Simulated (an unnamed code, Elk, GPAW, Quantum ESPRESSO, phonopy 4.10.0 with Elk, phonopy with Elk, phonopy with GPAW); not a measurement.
# BiPd (Sobolevskite): modes at Γ in several programs, part 2 of 2

Wanted: relaxed cell and Γ modes of BiPd (Sobolevskite), from more than one program.

GPAW 26.7.0; DFT LDA, scalar-relativistic, plane waves, GPAW PAW setups (first level; the others are named where they enter).

So far. Step 5 (From forces to phonons, GPAW LDA): The lowest optical mode at Γ lies at 89 cm⁻¹. Step 6 (Forces on displaced atoms, Elk LDA): The largest force components lie between 0.12 and 0.18 eV/Å.

## Step 7: From forces to phonons, Elk LDA

Level of this step: DFT LDA, all-electron LAPW, scalar-relativistic valence (phonopy 4.10.0 with Elk).

Input file phonons.py:

```python
import numpy as np
import phonopy

ph = phonopy.load('phonopy_disp.yaml', produce_fc=False, is_nac=False)
f = np.load('forces.npy')
ph.forces = f - f.mean(axis=1, keepdims=True)
ph.produce_force_constants()
ph.symmetrize_force_constants()
ph.run_qpoints([[0, 0, 0]])
print('THz', np.round(ph.qpoints.frequencies[0], 3))
ph.set_irreps([0, 0, 0], degeneracy_tolerance=0.05)
ph.show_irreps()
```

On the command line:

```console
> python phonons.py
```

The program printed:

```text
THz [-0.     0.     0.     2.755  2.755  2.863  2.863  2.961  3.167  4.271
  4.271  5.174]

-------------------------------
  Irreducible representations
-------------------------------
q-point: [0. 0. 0.]
Point group: 6/mmm
Point group at q-point: 6/mmm

Original rotation matrices:

     1         2         3         4         5         6
 --------  --------  --------  --------  --------  --------
  1  0  0  -1  0  0   1 -1  0  -1  1  0   0 -1  0   0  1  0
  0  1  0   0 -1  0   1  0  0  -1  0  0   1 -1  0  -1  1  0
  0  0  1   0  0 -1   0  0  1   0  0 -1   0  0  1   0  0 -1

     7         8         9        10        11        12
 --------  --------  --------  --------  --------  --------
 -1  0  0   1  0  0  -1  1  0   1 -1  0   0  1  0   0 -1  0
  0 -1  0   0  1  0  -1  0  0   1  0  0  -1  1  0   1 -1  0
  0  0  1   0  0 -1   0  0  1   0  0 -1   0  0  1   0  0 -1

    13        14        15        16        17        18
 --------  --------  --------  --------  --------  --------
  0 -1  0   0  1  0  -1  0  0   1  0  0  -1  1  0   1 -1  0
 -1  0  0   1  0  0  -1  1  0   1 -1  0   0  1  0   0 -1  0
  0  0 -1   0  0  1   0  0 -1   0  0  1   0  0 -1   0  0  1

    19        20        21        22        23        24
 --------  --------  --------  --------  --------  --------
  0  1  0   0 -1  0   1  0  0  -1  0  0   1 -1  0  -1  1  0
  1  0  0  -1  0  0   1 -1  0  -1  1  0   0 -1  0   0  1  0
  0  0 -1   0  0  1   0  0 -1   0  0  1   0  0 -1   0  0  1

Transformation matrix:

 1.000  0.000  0.000
 0.000  1.000  0.000
 0.000  0.000  1.000

Rotation matrices after transformation matrix:

     E         i        C6        S3        C3        S6
 --------  --------  --------  --------  --------  --------
  1  0  0  -1  0  0   1 -1  0  -1  1  0   0 -1  0   0  1  0
  0  1  0   0 -1  0   1  0  0  -1  0  0   1 -1  0  -1  1  0
  0  0  1   0  0 -1   0  0  1   0  0 -1   0  0  1   0  0 -1

    C2        sgh       C3        S6        C6        S3
 --------  --------  --------  --------  --------  --------
 -1  0  0   1  0  0  -1  1  0   1 -1  0   0  1  0   0 -1  0
  0 -1  0   0  1  0  -1  0  0   1  0  0  -1  1  0   1 -1  0
  0  0  1   0  0 -1   0  0  1   0  0 -1   0  0  1   0  0 -1

   C2''       sgv       C2'       sgd      C2''       sgv
 --------  --------  --------  --------  --------  --------
  0 -1  0   0  1  0  -1  0  0   1  0  0  -1  1  0   1 -1  0
 -1  0  0   1  0  0  -1  1  0   1 -1  0   0  1  0   0 -1  0
  0  0 -1   0  0  1   0  0 -1   0  0  1   0  0 -1   0  0  1

    C2'       sgd      C2''       sgv       C2'       sgd
 --------  --------  --------  --------  --------  --------
  0  1  0   0 -1  0   1  0  0  -1  0  0   1 -1  0  -1  1  0
  1  0  0  -1  0  0   1 -1  0  -1  1  0   0 -1  0   0  1  0
  0  0 -1   0  0  1   0  0 -1   0  0  1   0  0 -1   0  0  1

Character table:

  1 (  -0.000): Not found. Try adjusting tolerance value in IRREPS.
    ( 3,   0.0) ( 3, 180.0) ( 2,   0.0) ( 2, 180.0) ( 0,   0.0) ( 0,   0.0)
    ( 1, 180.0) ( 1,   0.0) ( 0,   0.0) ( 0,   0.0) ( 2,   0.0) ( 2, 180.0)
    ( 1, 180.0) ( 1,   0.0) ( 1, 180.0) ( 1,   0.0) ( 1, 180.0) ( 1,   0.0)
    ( 1, 180.0) ( 1,   0.0) ( 1, 180.0) ( 1,   0.0) ( 1, 180.0) ( 1,   0.0)

  4 (   2.755): E2g
    ( 2,   0.0) ( 2,   0.0) ( 1, 180.0) ( 1, 180.0) ( 1, 180.0) ( 1, 180.0)
    ( 2,   0.0) ( 2,   0.0) ( 1, 180.0) ( 1, 180.0) ( 1, 180.0) ( 1, 180.0)
    ( 0,   0.0) ( 0,   0.0) ( 0,   0.0) ( 0,   0.0) ( 0,   0.0) ( 0,   0.0)
    ( 0,   0.0) ( 0,   0.0) ( 0,   0.0) ( 0,   0.0) ( 0,   0.0) ( 0,   0.0)

  6 (   2.863): E2u
    ( 2,   0.0) ( 2, 180.0) ( 1, 180.0) ( 1,   0.0) ( 1, 180.0) ( 1,   0.0)
    ( 2,   0.0) ( 2, 180.0) ( 1, 180.0) ( 1,   0.0) ( 1, 180.0) ( 1,   0.0)
    ( 0,   0.0) ( 0,   0.0) ( 0,   0.0) ( 0,   0.0) ( 0,   0.0) ( 0,   0.0)
    ( 0,   0.0) ( 0,   0.0) ( 0,   0.0) ( 0,   0.0) ( 0,   0.0) ( 0,   0.0)

  8 (   2.961): B1g
    ( 1,   0.0) ( 1,   0.0) ( 1, 180.0) ( 1, 180.0) ( 1,   0.0) ( 1,   0.0)
    ( 1, 180.0) ( 1, 180.0) ( 1,   0.0) ( 1,   0.0) ( 1, 180.0) ( 1, 180.0)
    ( 1, 180.0) ( 1, 180.0) ( 1,   0.0) ( 1,   0.0) ( 1, 180.0) ( 1, 180.0)
    ( 1,   0.0) ( 1,   0.0) ( 1, 180.0) ( 1, 180.0) ( 1,   0.0) ( 1,   0.0)

  9 (   3.167): A2u
[...]
10 (   4.271): E1u
    ( 2,   0.0) ( 2, 180.0) ( 1,   0.0) ( 1, 180.0) ( 1, 180.0) ( 1,   0.0)
    ( 2, 180.0) ( 2,   0.0) ( 1, 180.0) ( 1,   0.0) ( 1,   0.0) ( 1, 180.0)
    ( 0,   0.0) ( 0,   0.0) ( 0,   0.0) ( 0,   0.0) ( 0,   0.0) ( 0,   0.0)
    ( 0,   0.0) ( 0,   0.0) ( 0,   0.0) ( 0,   0.0) ( 0,   0.0) ( 0,   0.0)

 12 (   5.174): B2u
    ( 1,   0.0) ( 1, 180.0) ( 1, 180.0) ( 1,   0.0) ( 1,   0.0) ( 1, 180.0)
    ( 1, 180.0) ( 1,   0.0) ( 1,   0.0) ( 1, 180.0) ( 1, 180.0) ( 1,   0.0)
    ( 1,   0.0) ( 1, 180.0) ( 1, 180.0) ( 1,   0.0) ( 1,   0.0) ( 1, 180.0)
    ( 1, 180.0) ( 1,   0.0) ( 1,   0.0) ( 1, 180.0) ( 1, 180.0) ( 1,   0.0)
```

Worked out from the results:

| Property | Result |
| --- | --- |
| highest optical zone-centre mode (no LO-TO term) | 172.6 cm⁻¹ |
| lowest optical zone-centre mode | 91.89 cm⁻¹ |

No LO-TO term; unit eigenvectors of the mass-weighted matrix. The modes at Γ (shares of kinetic energy by element, %):

| mode | frequency (cm⁻¹) | Bi % | Pd % |
| --- | --- | --- | --- |
| 1 | 0.0 | 66 | 34 |
| 2 | 0.0 | 66 | 34 |
| 3 | 0.0 | 66 | 34 |
| 4 | 91.9 | 100 | 0 |
| 5 | 91.9 | 100 | 0 |
| 6 | 95.5 | 0 | 100 |
| 7 | 95.5 | 0 | 100 |
| 8 | 98.8 | 100 | 0 |
| 9 | 105.6 | 34 | 66 |
| 10 | 142.5 | 34 | 66 |
| 11 | 142.5 | 34 | 66 |
| 12 | 172.6 | 0 | 100 |

The highest optical mode goes from 171.5 cm⁻¹ in the first level to 172.6 cm⁻¹ in the same cell.

## Step 8: The two compared: GPAW LDA 500 and Elk LDA

Modes are matched by rank at each shared wavevector, so modes of unlike symmetry can be paired where their order differs.

Worked out from the results:

```
root-mean-square difference : 4.29 cm⁻¹
largest difference          : 5.75 cm⁻¹
```

Mode numbers are those of the first run; the acoustic modes at Γ are left out. Frequencies side by side, by row:

| q (reciprocal lattice) | mode | GPAW LDA 500 (cm⁻¹) | Elk LDA (cm⁻¹) |
| --- | --- | --- | --- |
| 0 0 0 | 4 | 89.09 | 91.89 |
| 0 0 0 | 5 | 89.09 | 91.89 |
| 0 0 0 | 6 | 89.75 | 95.5 |
| 0 0 0 | 7 | 89.75 | 95.5 |
| 0 0 0 | 8 | 96.22 | 98.76 |
| 0 0 0 | 9 | 100.8 | 105.6 |
| 0 0 0 | 10 | 137.3 | 142.5 |
| 0 0 0 | 11 | 137.3 | 142.5 |
| 0 0 0 | 12 | 171.5 | 172.6 |

The largest difference on the solved modes is 5.8 cm⁻¹, 3.4 % of the first level's highest frequency, between 90 and 96 cm⁻¹ as paired by rank.

## Step 9: All levels side by side

Results are set side by side.

Optical modes at the zone centre, no LO-TO term. Levels:

| level | volume (Å³/atom) | highest (cm⁻¹) | median (cm⁻¹) | lowest optical (cm⁻¹) | imaginary modes |
| --- | --- | --- | --- | --- | --- |
| GPAW LDA 500 | 22.04 | 171.5 | 96.2 | 89.1 | 0 |
| Elk LDA | 22.04 | 172.6 | 98.8 | 91.9 | 0 |

The highest mode spans 171.5 to 172.6 cm⁻¹ over the rows.

## Step 10: Results

```yaml
highest_and_lowest_optical_mode_gpaw_lda_500: 172 and 89 cm⁻¹
highest_and_lowest_optical_mode_elk_lda: 173 and 92 cm⁻¹
highest_optical_zone_centre_mode_no_lo_to_term_first_level: 171.5 cm⁻¹
```

With GPAW LDA the optical modes of BiPd (Sobolevskite) at the zone centre run from 89 to 172 cm⁻¹, so it is stable at Γ. In the first level's cell, Elk LDA misses GPAW LDA 500 by 2.5 % of its highest frequency (root mean square). Elk is the one all-electron program here; GPAW LDA 500 comes nearest to it, within 2.5 %. Where modes are paired by rank, a crossing of modes can hide larger changes than these shares show. No phonons were obtained from Quantum ESPRESSO LDA. No row of the table has an imaginary mode at the zone centre; other wavevectors were not solved. These are harmonic frequencies in the cell as listed, which was not relaxed: anharmonic shifts and linewidths are left out, and soft modes can hang on that cell. Spin-orbit coupling is left out, which can matter for the heavy elements here. In a metal the frequencies hang on the k mesh and the smearing, most of all near Kohn anomalies. The unnamed code's run uses PAW files made for PBE under another functional. The electrons are smeared by 0.1 eV in the forces, which acts like an electron temperature; in a metal or semimetal, modes can move by several per cent with it and with the k mesh.

Wall times in the study that this comes from, which may hold more runs than are used here (BiPd, 4 atoms), on shared hosts:

| program | run | level | k-mesh | cutoff | supercell | hardware | wall time |
| --- | --- | --- | --- | --- | --- | --- | --- |
| unnamed code | SCF | LDA | 6×6×4 | 420 eV | – | 4 threads of Intel Xeon 6975P-C (Granite Rapids) | 0.92 s |

[Host names and launcher messages were left out of these logs when they were recorded.]

[Logs are printed without paths, hosts, clocks, repeated set-up lines and the standing remarks that a program may print on its own settings, such as how far it seeks lower states.]

[Hosts, paths, dates, database ids (printed as entryN), source tags and the programs' standing remarks are cut or masked in the printed files.]

[This study's Quantum ESPRESSO runs used version 7.5.]
